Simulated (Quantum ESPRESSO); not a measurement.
# Germanium: the gap against the share of exact exchange, part 2 of 3

How does the gap of Germanium depend on the share of exact exchange in a hybrid functional?

Quantum ESPRESSO 7.5; DFT PBE, scalar-relativistic, plane waves, PseudoDojo norm-conserving pseudopotentials, table sr-pbe-0.4.1-standard (the session's first sound run).

So far, gap on the ground-state mesh (eV): step 2 (ground state) 0.0316.

## Step 3: Hybrid run, α = 0.01

A share α of the semilocal exchange (in the screened form, of its short-range part) is replaced by exact exchange; cell, mesh and files are the same in all hybrid runs, which are listed by α.

This step: DFT PBE0-type hybrid, scalar-relativistic, plane waves, PseudoDojo norm-conserving pseudopotentials, table sr-pbe-0.4.1-standard (Quantum ESPRESSO 7.5).

scf.in

```
&control
   calculation = 'scf'
   prefix = 'x'
   outdir = './tmp'
   pseudo_dir = './pseudo'
   tprnfor = .false.
   tstress = .false.
/
&system
   ibrav = 0
   nat = 2
   ntyp = 1
   ecutwfc = 78.0
   input_dft = 'pbe0'
   occupations = 'smearing'
   smearing = 'gaussian'
   degauss = 0.001
   nqx1 = 6
   nqx2 = 6
   nqx3 = 6
   ecutfock = 117
   exx_fraction = 0.01
/
&electrons
   conv_thr = 1.0d-08
   mixing_beta = 0.7
   electron_maxstep = 100
/
ATOMIC_SPECIES
 Ge     72.6300  Ge.upf
CELL_PARAMETERS angstrom
     0.000000000    2.828910000    2.828910000
     2.828910000    0.000000000    2.828910000
     2.828910000    2.828910000    0.000000000
ATOMIC_POSITIONS crystal
 Ge     0.500000000   0.500000000   0.500000000
 Ge     0.750000000   0.750000000   0.750000000
K_POINTS automatic
 6 6 6 0 0 0
```

The run is started by

```sh
> OMP_NUM_THREADS=1 mpirun -n 8 pw.x -nk 8 -in scf.in > scf.out
```

The program printed:

```text
[banner, memory and clock lines left out]
Program PWSCF v.7.5

     IMPORTANT: XC functional enforced from input :
     Exchange-correlation= PBE0
                           (   6   4   8   4   0   0   0)
     EXX-fraction              =        0.25
     Any further DFT definition will be discarded
     Please, verify this is what you really want

     EXX fraction changed:   0.01
     Message from routine setup :
     BEWARE: nonlinear core correction is not consistent with hybrid XC
     Message from routine setup:
     using ibrav=0 with symmetry is DISCOURAGED, use correct ibrav instead

     EXX: q-point mesh:     6    6    6
     EXX: setup a grid of 216 q-points centered on each k-point
     (set verbosity='high' to see the list)

     G-vector sticks info

     bravais-lattice index     =            0
     lattice parameter (alat)  =       7.5602  a.u.
     unit-cell volume          =     305.5512 (a.u.)^3
     number of atoms/cell      =            2
     number of atomic types    =            1
     number of electrons       =        28.00
     number of Kohn-Sham states=           18
     kinetic-energy cutoff     =      78.0000  Ry
     charge density cutoff     =     312.0000  Ry
     cutoff for Fock operator  =     117.0000  Ry
     scf convergence threshold =      1.0E-08
     mixing beta               =       0.7000
     number of iterations used =            8  plain     mixing
     Exchange-correlation= PBE0
                           (   6   4   8   4   0   0   0)
     EXX-fraction              =        0.01

     celldm(1)=   7.560195  celldm(2)=   0.000000  celldm(3)=   0.000000
     celldm(4)=   0.000000  celldm(5)=   0.000000  celldm(6)=   0.000000

     crystal axes: (cart. coord. in units of alat)
               a(1) = (   0.000000   0.707107   0.707107 )
               a(2) = (   0.707107   0.000000   0.707107 )
               a(3) = (   0.707107   0.707107   0.000000 )

     reciprocal axes: (cart. coord. in units 2 pi/alat)
               b(1) = ( -0.707107  0.707107  0.707107 )
               b(2) = (  0.707107 -0.707107  0.707107 )
               b(3) = (  0.707107  0.707107 -0.707107 )

     PseudoPot. # 1 for Ge read from file:
     ./pseudo/Ge.upf
     Pseudo is Norm-conserving + core correction, Zval = 14.0
     Using radial grid of 1560 points,  6 beta functions with:
                l(1) =   0
                l(2) =   0
                l(3) =   1
                l(4) =   1
                l(5) =   2
                l(6) =   2

     atomic species   valence    mass     pseudopotential
     Ge               14.00    72.63000     Ge( 1.00)

     48 Sym. Ops., with inversion, found (24 have fractional translation)

   Cartesian axes

     site n.     atom                  positions (alat units)
         1        Ge     tau(   1) = (   0.7071068   0.7071068   0.7071068  )
         2        Ge     tau(   2) = (   1.0606602   1.0606602   1.0606602  )

     number of k points=    16  Gaussian smearing, width (Ry)=  0.0010
                       cart. coord. in units 2pi/alat
        k(    1) = (   0.0000000   0.0000000   0.0000000), wk =   0.0092593
        k(    2) = (   0.1178511   0.1178511  -0.1178511), wk =   0.0740741
        k(    3) = (   0.2357023   0.2357023  -0.2357023), wk =   0.0740741
        k(    4) = (  -0.3535534  -0.3535534   0.3535534), wk =   0.0370370
        k(    5) = (   0.2357023   0.0000000  -0.0000000), wk =   0.0555556
        k(    6) = (   0.3535534   0.1178511  -0.1178511), wk =   0.2222222
        k(    7) = (  -0.2357023  -0.4714045   0.4714045), wk =   0.2222222
        k(    8) = (  -0.1178511  -0.3535534   0.3535534), wk =   0.2222222
        k(    9) = (   0.0000000  -0.2357023   0.2357023), wk =   0.1111111
        k(   10) = (   0.4714045   0.0000000  -0.0000000), wk =   0.0555556
        k(   11) = (  -0.1178511  -0.5892557   0.5892557), wk =   0.2222222
        k(   12) = (  -0.0000000  -0.4714045   0.4714045), wk =   0.1111111
        k(   13) = (  -0.7071068   0.0000000   0.0000000), wk =   0.0277778
        k(   14) = (  -0.2357023  -0.4714045   0.7071068), wk =   0.2222222
        k(   15) = (  -0.1178511  -0.3535534   0.5892557), wk =   0.2222222
        k(   16) = (  -0.7071068   0.2357023   0.0000000), wk =   0.1111111

     Dense  grid:    28475 G-vectors     FFT dimensions: (  48,  48,  48)

     EXX: ACE will be initialized later

     Initial potential from superposition of free atoms

     starting charge      27.9984, renormalised to      28.0000
     Starting wfcs are   18 randomized atomic wfcs

     per-process dynamical memory:    25.9 Mb

     Self-consistent Calculation

     iteration #  1     ecut=    78.00 Ry     beta= 0.70
     Davidson diagonalization with overlap
     ethr =  1.00E-02,  avg # of iterations =  3.7

     Threshold (ethr) on eigenvalues was too large:
     Diagonalizing with lowered threshold

     Davidson diagonalization with overlap
     ethr =  1.17E-04,  avg # of iterations =  3.9

     total energy              =    -357.27885521 Ry
     estimated scf accuracy    <       0.03519350 Ry

     iteration #  2     ecut=    78.00 Ry     beta= 0.70
     Davidson diagonalization with overlap
     ethr =  1.26E-04,  avg # of iterations =  1.0

     total energy              =    -357.28002611 Ry
     estimated scf accuracy    <       0.00178416 Ry

     iteration #  3     ecut=    78.00 Ry     beta= 0.70
     Davidson diagonalization with overlap
     ethr =  6.37E-06,  avg # of iterations =  2.6

     total energy              =    -357.28015935 Ry
     estimated scf accuracy    <       0.00003031 Ry

     iteration #  4     ecut=    78.00 Ry     beta= 0.70
     Davidson diagonalization with overlap
     ethr =  1.08E-07,  avg # of iterations =  2.6

     total energy              =    -357.28016698 Ry
     estimated scf accuracy    <       0.00000036 Ry

     iteration #  5     ecut=    78.00 Ry     beta= 0.70
     Davidson diagonalization with overlap
     ethr =  1.27E-09,  avg # of iterations =  3.5

     total energy              =    -357.28016721 Ry
     estimated scf accuracy    <       0.00000003 Ry

     iteration #  6     ecut=    78.00 Ry     beta= 0.70
     Davidson diagonalization with overlap
     ethr =  1.21E-10,  avg # of iterations =  2.0

     End of self-consistent calculation

          k = 0.0000 0.0000 0.0000 (  3527 PWs)   bands (ev):

   -15.3014 -15.3014 -15.3014 -15.2670 -15.2670 -15.0560 -15.0560 -15.0560
   -15.0440 -15.0440  -3.2101   9.5624   9.5624   9.5624   9.5949  12.1130
    12.1130  12.1130

          k = 0.1179 0.1179-0.1179 (  3569 PWs)   bands (ev):

[...]
k = 0.0000-0.2357 0.2357 (  3561 PWs)   bands (ev):

[...]
13.3385  14.6997

          k = 0.4714 0.0000-0.0000 (  3535 PWs)   bands (ev):

[...]
16.8818  16.8819

          k =-0.1179-0.5893 0.5893 (  3541 PWs)   bands (ev):

[...]
16.5880  17.1814

          k =-0.0000-0.4714 0.4714 (  3548 PWs)   bands (ev):

[...]
15.9619  16.0040

          k =-0.7071 0.0000 0.0000 (  3540 PWs)   bands (ev):

[...]
19.0754  19.0754

          k =-0.2357-0.4714 0.7071 (  3547 PWs)   bands (ev):

[...]
13.9167  16.6443

          k =-0.1179-0.3536 0.5893 (  3556 PWs)   bands (ev):

[...]
15.6356  15.6603

          k =-0.7071 0.2357 0.0000 (  3558 PWs)   bands (ev):

[...]
16.1359  16.1359

     the Fermi energy is     9.5812 ev

!    total energy              =    -357.28016721 Ry
     estimated scf accuracy    <          1.4E-09 Ry
     smearing contrib. (-TS)   =      -0.00000211 Ry
     internal energy E=F+TS    =    -357.28016510 Ry

     convergence has been achieved in   6 iterations

     Using ACE for calculation of exact exchange

     EXX grid:     6423 G-vectors     FFT dimensions: (  32,  32,  32)
     ACE projected onto    18 (nbndproj) and applied to    18 (nbnd) bands

     EXX: now go back to refine exchange calculation

     per-process dynamical memory:  2060.2 Mb

     Self-consistent Calculation

     iteration #  1     ecut=    78.00 Ry     beta= 0.70
     Davidson diagonalization with overlap
     ethr =  1.21E-10,  avg # of iterations =  7.0

     total energy              =    -356.75438735 Ry
     estimated scf accuracy    <       0.00004490 Ry

     iteration #  2     ecut=    78.00 Ry     beta= 0.70
     Davidson diagonalization with overlap
     ethr =  1.60E-07,  avg # of iterations =  2.0

     total energy              =    -356.75439794 Ry
     estimated scf accuracy    <       0.00000074 Ry

     iteration #  3     ecut=    78.00 Ry     beta= 0.70
     Davidson diagonalization with overlap
     ethr =  2.64E-09,  avg # of iterations =  3.0

     total energy              =    -356.75439808 Ry
     estimated scf accuracy    <       0.00000004 Ry

     iteration #  4     ecut=    78.00 Ry     beta= 0.70
     Davidson diagonalization with overlap
     ethr =  1.43E-10,  avg # of iterations =  2.0

     End of self-consistent calculation

          k = 0.0000 0.0000 0.0000 (  3527 PWs)   bands (ev):

[...]
k = 0.1179 0.1179-0.1179 (  3569 PWs)   bands (ev):

[...]
k = 0.2357 0.2357-0.2357 (  3561 PWs)   bands (ev):

[...]
k =-0.3536-0.3536 0.3536 (  3582 PWs)   bands (ev):

[...]
k = 0.2357 0.0000-0.0000 (  3575 PWs)   bands (ev):

[...]
k = 0.3536 0.1179-0.1179 (  3555 PWs)   bands (ev):

[...]
k =-0.2357-0.4714 0.4714 (  3548 PWs)   bands (ev):

[...]
k =-0.1179-0.3536 0.3536 (  3550 PWs)   bands (ev):

[...]
k = 0.0000-0.2357 0.2357 (  3561 PWs)   bands (ev):

[...]
k = 0.4714 0.0000-0.0000 (  3535 PWs)   bands (ev):

[...]
k =-0.1179-0.5893 0.5893 (  3541 PWs)   bands (ev):

[...]
k =-0.0000-0.4714 0.4714 (  3548 PWs)   bands (ev):

[...]
k =-0.7071 0.0000 0.0000 (  3540 PWs)   bands (ev):

[...]
k =-0.2357-0.4714 0.7071 (  3547 PWs)   bands (ev):

[...]
k =-0.1179-0.3536 0.5893 (  3556 PWs)   bands (ev):

[...]
k =-0.7071 0.2357 0.0000 (  3558 PWs)   bands (ev):

[...]
the Fermi energy is     9.5719 ev

!    total energy              =    -356.75439809 Ry
     estimated scf accuracy    <          6.0E-09 Ry
     smearing contrib. (-TS)   =      -0.00000001 Ry
     internal energy E=F+TS    =    -356.75439808 Ry

     convergence has been achieved in   4 iterations

     Using ACE for calculation of exact exchange
     ACE projected onto    18 (nbndproj) and applied to    18 (nbnd) bands

     total energy              =    -356.75439833 Ry
     Harris-Foulkes estimate   =    -356.75439834 Ry
     est. exchange err (dexx)  =       0.00000025 Ry
     - averaged Fock potential =       0.60269547 Ry
     + Fock energy (ACE)       =      -0.30131918 Ry

     EXX: now go back to refine exchange calculation

     per-process dynamical memory:  2045.7 Mb

     Self-consistent Calculation

     iteration #  1     ecut=    78.00 Ry     beta= 0.70
     Davidson diagonalization with overlap
     ethr =  1.43E-10,  avg # of iterations =  2.0

     Threshold (ethr) on eigenvalues was too large:
     Diagonalizing with lowered threshold

     Davidson diagonalization with overlap
     ethr =  2.93E-12,  avg # of iterations =  2.0

     End of self-consistent calculation

          k = 0.0000 0.0000 0.0000 (  3527 PWs)   bands (ev):

[...]
k = 0.1179 0.1179-0.1179 (  3569 PWs)   bands (ev):

[...]
k = 0.2357 0.2357-0.2357 (  3561 PWs)   bands (ev):

[...]
k =-0.3536-0.3536 0.3536 (  3582 PWs)   bands (ev):

[...]
k = 0.2357 0.0000-0.0000 (  3575 PWs)   bands (ev):

[...]
k = 0.3536 0.1179-0.1179 (  3555 PWs)   bands (ev):

[...]
k =-0.2357-0.4714 0.4714 (  3548 PWs)   bands (ev):

[...]
k =-0.1179-0.3536 0.3536 (  3550 PWs)   bands (ev):

[...]
k = 0.0000-0.2357 0.2357 (  3561 PWs)   bands (ev):

[...]
13.3632  14.7309

          k = 0.4714 0.0000-0.0000 (  3535 PWs)   bands (ev):

[...]
16.9199  16.9199

          k =-0.1179-0.5893 0.5893 (  3541 PWs)   bands (ev):

[...]
16.6244  17.2214

          k =-0.0000-0.4714 0.4714 (  3548 PWs)   bands (ev):

[...]
15.9967  16.0414

          k =-0.7071 0.0000 0.0000 (  3540 PWs)   bands (ev):

   -15.3909 -15.3909 -15.3058 -15.3058 -15.2066 -15.2066 -15.1484 -15.1484
   -15.0543 -15.0543   0.6057   0.6057   6.4446   6.4446  10.3321  10.3321
    19.1179  19.1179

          k =-0.2357-0.4714 0.7071 (  3547 PWs)   bands (ev):

   -15.3964 -15.3935 -15.3180 -15.2649 -15.2299 -15.2135 -15.1553 -15.1366
   -15.0548 -15.0534  -1.1684   2.7387   5.8256   7.0796  12.3783  12.7817
    13.9464  16.6818

          k =-0.1179-0.3536 0.5893 (  3556 PWs)   bands (ev):

   -15.4065 -15.3963 -15.2959 -15.2465 -15.2236 -15.2151 -15.1820 -15.1549
   -15.0510 -15.0413  -0.2967   1.6309   5.3716   6.6420  12.6113  13.2075
    15.6709  15.6956

          k =-0.7071 0.2357 0.0000 (  3558 PWs)   bands (ev):

   -15.4020 -15.4020 -15.2758 -15.2758 -15.2103 -15.2103 -15.1732 -15.1732
   -15.0447 -15.0447   0.6785   0.6785   5.7864   5.7864  12.2867  12.2867
    16.1722  16.1722

     the Fermi energy is     9.5720 ev

!    total energy              =    -356.75439834 Ry
     estimated scf accuracy    <          9.1E-10 Ry
     smearing contrib. (-TS)   =      -0.00000000 Ry
     internal energy E=F+TS    =    -356.75439833 Ry

     convergence has been achieved in   1 iterations

     Using ACE for calculation of exact exchange
     ACE projected onto    18 (nbndproj) and applied to    18 (nbnd) bands

!!   total energy              =    -356.75439834 Ry
     Harris-Foulkes estimate   =    -356.75439834 Ry
     est. exchange err (dexx)  =          2.7E-11 Ry
     - averaged Fock potential =       0.60263910 Ry
     + Fock energy (ACE)       =      -0.30131992 Ry

     EXX self-consistency reached

     XML data file, charge density, pseudopotentials, collected wavefunctions
```

Run time: 3.8 min. Hardware: 8 MPI ranks of Arm Neoverse V2, shared host; peak memory 2 GiB; 30 min of CPU time.

This step gave:

| Property | Result |
| --- | --- |
| free energy | -4853.8909 eV |
| energy per atom | -2426.9454 eV |
| gap on the mesh of this run | 0.07610 eV |

At α = 0.01 the gap is 0.076 eV.

## Step 4: Hybrid run, α = 0.05

The geometry of step 3 again, with the exact exchange changed.

Edit scf.in of step 3 so:

```diff
@@ -21,3 +21,3 @@
    ecutfock = 117
-   exx_fraction = 0.01
+   exx_fraction = 0.05
 /
```

The program printed:

```text
[banner, memory and clock lines left out]
Program PWSCF v.7.5

     IMPORTANT: XC functional enforced from input :
     Exchange-correlation= PBE0
                           (   6   4   8   4   0   0   0)
     EXX-fraction              =        0.25
     Any further DFT definition will be discarded
     Please, verify this is what you really want

     EXX fraction changed:   0.05
     Message from routine setup :
[...]
convergence has been achieved in   1 iterations

     Using ACE for calculation of exact exchange
     ACE projected onto    18 (nbndproj) and applied to    18 (nbnd) bands

!!   total energy              =    -354.65232895 Ry
     Harris-Foulkes estimate   =    -354.65232895 Ry
     est. exchange err (dexx)  =          6.7E-11 Ry
     - averaged Fock potential =       3.01085764 Ry
     + Fock energy (ACE)       =      -1.50542773 Ry

     EXX self-consistency reached

     XML data file, charge density, pseudopotentials, collected wavefunctions
[key lines of the parts left out:]
the Fermi energy is     9.5266 ev
```

It took 4.9 min on 8 MPI ranks; peak memory 2 GiB; 39 min of CPU time.

At α = 0.05 the gap is 0.255 eV, +179 meV from α = 0.01.

## Step 5: Hybrid run, α = 0.1

The geometry of step 4 again, with the exact exchange changed.

Edit scf.in of step 4 so:

```diff
@@ -21,3 +21,3 @@
    ecutfock = 117
-   exx_fraction = 0.05
+   exx_fraction = 0.1
 /
```

The program printed:

```text
[banner, memory and clock lines left out]
Program PWSCF v.7.5

     IMPORTANT: XC functional enforced from input :
     Exchange-correlation= PBE0
                           (   6   4   8   4   0   0   0)
     EXX-fraction              =        0.25
     Any further DFT definition will be discarded
     Please, verify this is what you really want

     EXX fraction changed:   0.10
     Message from routine setup :
[...]
convergence has been achieved in   2 iterations

     Using ACE for calculation of exact exchange
     ACE projected onto    18 (nbndproj) and applied to    18 (nbnd) bands

!!   total energy              =    -352.02700655 Ry
     Harris-Foulkes estimate   =    -352.02700655 Ry
     est. exchange err (dexx)  =          2.6E-09 Ry
     - averaged Fock potential =       6.01583723 Ry
     + Fock energy (ACE)       =      -3.00791957 Ry

     EXX self-consistency reached

     XML data file, charge density, pseudopotentials, collected wavefunctions
[key lines of the parts left out:]
the Fermi energy is     9.6004 ev
```

Elapsed: 4.8 min, on 8 MPI ranks; peak memory 2 GiB.

At α = 0.1 the gap is 0.487 eV, +232 meV from α = 0.05.

## Step 6: Hybrid run, α = 0.15

The geometry of step 5 again, with the exact exchange changed.

Edit scf.in of step 5 so:

```diff
@@ -21,3 +21,3 @@
    ecutfock = 117
-   exx_fraction = 0.1
+   exx_fraction = 0.15
 /
```

The program printed:

```text
[banner, memory and clock lines left out]
Program PWSCF v.7.5

     IMPORTANT: XC functional enforced from input :
     Exchange-correlation= PBE0
                           (   6   4   8   4   0   0   0)
     EXX-fraction              =        0.25
     Any further DFT definition will be discarded
     Please, verify this is what you really want

     EXX fraction changed:   0.15
     Message from routine setup :
[...]
convergence has been achieved in   1 iterations

     Using ACE for calculation of exact exchange
     ACE projected onto    18 (nbndproj) and applied to    18 (nbnd) bands

!!   total energy              =    -349.40420688 Ry
     Harris-Foulkes estimate   =    -349.40420688 Ry
     est. exchange err (dexx)  =          3.8E-10 Ry
     - averaged Fock potential =       9.01490404 Ry
     + Fock energy (ACE)       =      -4.50745407 Ry

     EXX self-consistency reached

     XML data file, charge density, pseudopotentials, collected wavefunctions
[key lines of the parts left out:]
the Fermi energy is     9.6734 ev
```

Elapsed: 6.9 min, on 8 MPI ranks; peak memory 2 GiB; 55 min of CPU time.

At α = 0.15 the gap is 0.729 eV, +242 meV from α = 0.1.

## Step 7: Hybrid run, α = 0.2

The geometry of step 6 again, with the exact exchange changed.

Edit scf.in of step 6 so:

```diff
@@ -21,3 +21,3 @@
    ecutfock = 117
-   exx_fraction = 0.15
+   exx_fraction = 0.2
 /
```

The program printed:

```text
[banner, memory and clock lines left out]
Program PWSCF v.7.5

     IMPORTANT: XC functional enforced from input :
     Exchange-correlation= PBE0
                           (   6   4   8   4   0   0   0)
     EXX-fraction              =        0.25
     Any further DFT definition will be discarded
     Please, verify this is what you really want

     EXX fraction changed:   0.20
     Message from routine setup :
[...]
convergence has been achieved in   1 iterations

     Using ACE for calculation of exact exchange
     ACE projected onto    18 (nbndproj) and applied to    18 (nbnd) bands

!!   total energy              =    -346.78393750 Ry
     Harris-Foulkes estimate   =    -346.78393750 Ry
     est. exchange err (dexx)  =          5.8E-09 Ry
     - averaged Fock potential =      12.00800035 Ry
     + Fock energy (ACE)       =      -6.00401073 Ry

     EXX self-consistency reached

     XML data file, charge density, pseudopotentials, collected wavefunctions
[key lines of the parts left out:]
the Fermi energy is     9.7454 ev
```

The job ended after 6.4 min (8 MPI ranks; peak memory 2 GiB).

At α = 0.2 the gap is 0.979 eV, +251 meV from α = 0.15.

(Continued in part 3 of 3.)

[Launcher and loader lines and one remark on files are left out of these logs.]

[Logs are printed without paths, hosts, clocks, repeated set-up lines and the standing remarks that a program may print on its own settings, such as how far it seeks lower states.]

[Hosts, paths, dates, database ids (printed as entryN), source tags and the programs' standing remarks are cut or masked in the printed files.]
